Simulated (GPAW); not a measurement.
A computed Ag L₃-edge spectrum of one site in a crystal of Ag. Method: GPAW, LDA, excited-electron core hole (neutral cell) in a small cell, dipole transitions, broadening that rises with energy.

Energy from the lowest empty level; intensity scaled to a mean of 1 over the first 20 eV:

| E (eV) | intensity |
| --- | --- |
| -2.0 | 0.01 |
| -1.5 | 0.04 |
| -1.0 | 0.08 |
| -0.5 | 0.16 |
| 0.0 | 0.25 |
| 0.5 | 0.34 |
| 1.0 | 0.41 |
| 1.5 | 0.46 |
| 2.0 | 0.51 |
| 2.5 | 0.58 |
| 3.0 | 0.68 |
| 3.5 | 0.80 |
| 4.0 | 0.89 |
| 4.5 | 0.95 |
| 5.0 | 0.96 |
| 5.5 | 0.95 |
| 6.0 | 0.93 |
| 6.5 | 0.93 |
| 7.0 | 0.94 |
| 7.5 | 0.95 |
| 8.0 | 0.95 |
| 8.5 | 0.95 |
| 9.0 | 0.95 |
| 9.5 | 0.95 |
| 10.0 | 0.96 |
| 10.5 | 0.99 |
| 11.0 | 1.03 |
| 11.5 | 1.11 |
| 12.0 | 1.21 |
| 12.5 | 1.31 |
| 13.0 | 1.36 |
| 13.5 | 1.35 |
| 14.0 | 1.29 |
| 14.5 | 1.20 |
| 15.0 | 1.10 |
| 15.5 | 1.01 |
| 16.0 | 0.95 |
| 16.5 | 0.95 |
| 17.0 | 1.00 |
| 17.5 | 1.12 |
| 18.0 | 1.28 |
| 18.5 | 1.45 |
| 19.0 | 1.58 |
| 19.5 | 1.66 |
| 20.0 | 1.67 |
| 20.5 | 1.63 |
| 21.0 | 1.56 |
| 21.5 | 1.47 |
| 22.0 | 1.40 |
| 22.5 | 1.34 |
| 23.0 | 1.31 |
| 23.5 | 1.30 |
| 24.0 | 1.31 |
| 24.5 | 1.34 |
| 25.0 | 1.38 |
| 25.5 | 1.42 |
| 26.0 | 1.44 |
| 26.5 | 1.43 |
| 27.0 | 1.39 |
| 27.5 | 1.33 |
| 28.0 | 1.25 |
| 28.5 | 1.17 |
| 29.0 | 1.10 |
| 29.5 | 1.04 |
| 30.0 | 1.01 |
| 30.5 | 0.99 |
| 31.0 | 0.99 |
| 31.5 | 1.00 |
| 32.0 | 1.03 |

This is not the structure that Ag takes at ambient pressure and room temperature (fcc); it is a model or a phase of other conditions.

What surroundings does the absorber have?

At an L edge the dipole rule selects empty d and s states; the absorber's d shell is nominally full, so the onset shows only d character mixed into the empty bands. It is atom 1 of Ag (Im-3m), with 8 Ag at 2.87 Å and 6 Ag at 3.31 Å (cube and octahedron, as in bcc, site symmetry m-3m). Its main maxima below 30 eV lie at 5.0 eV (0.96), 13.2 eV (1.36), 19.8 eV (1.67) and 26.2 eV (1.44). A near-edge spectrum doesn't fix the structure by itself; it is matched against candidates. Only the L₃ part is meant: spin–orbit coupling of the core level isn't computed and the L₂ copy isn't added. The script folds with a Gaussian, whereas the core hole's own line is a Lorentzian, so the onset is too steep and the first peak too high. Lifetime broadening is put in by hand, and intensities beyond about 20 eV depend on it and on the partial waves. The structure is a computed Materials Project entry and may be a hypothetical form.

Run times and hardware (GPAW, LDA, Ag, cutoff 430 eV), all on 4 MPI ranks of Arm Neoverse V2, shared host:

| run | atoms | k-mesh | spectrum's k-mesh | empty bands | core hole | wall time |
| --- | --- | --- | --- | --- | --- | --- |
| SCF | 1 | 10×10×10 | – | – | – | 4.2 s |
| core-level spectrum | 15 | 5×5×5 | 5×5×5 | 164 | XCH | 8.5 min |

[Hosts, paths, dates, database ids (printed as entryN), source tags and the programs' standing remarks are cut or masked in the printed files.]

[Lists of maxima count a maximum above −3 eV only where it reaches 4 % of the highest in the window and stands out from its surroundings by 2 % of it (1.5 % where it reaches 55 %); shoulders and weaker maxima are passed over, and of the rest the first, up to two pre-edge ones and the few strongest are named.]
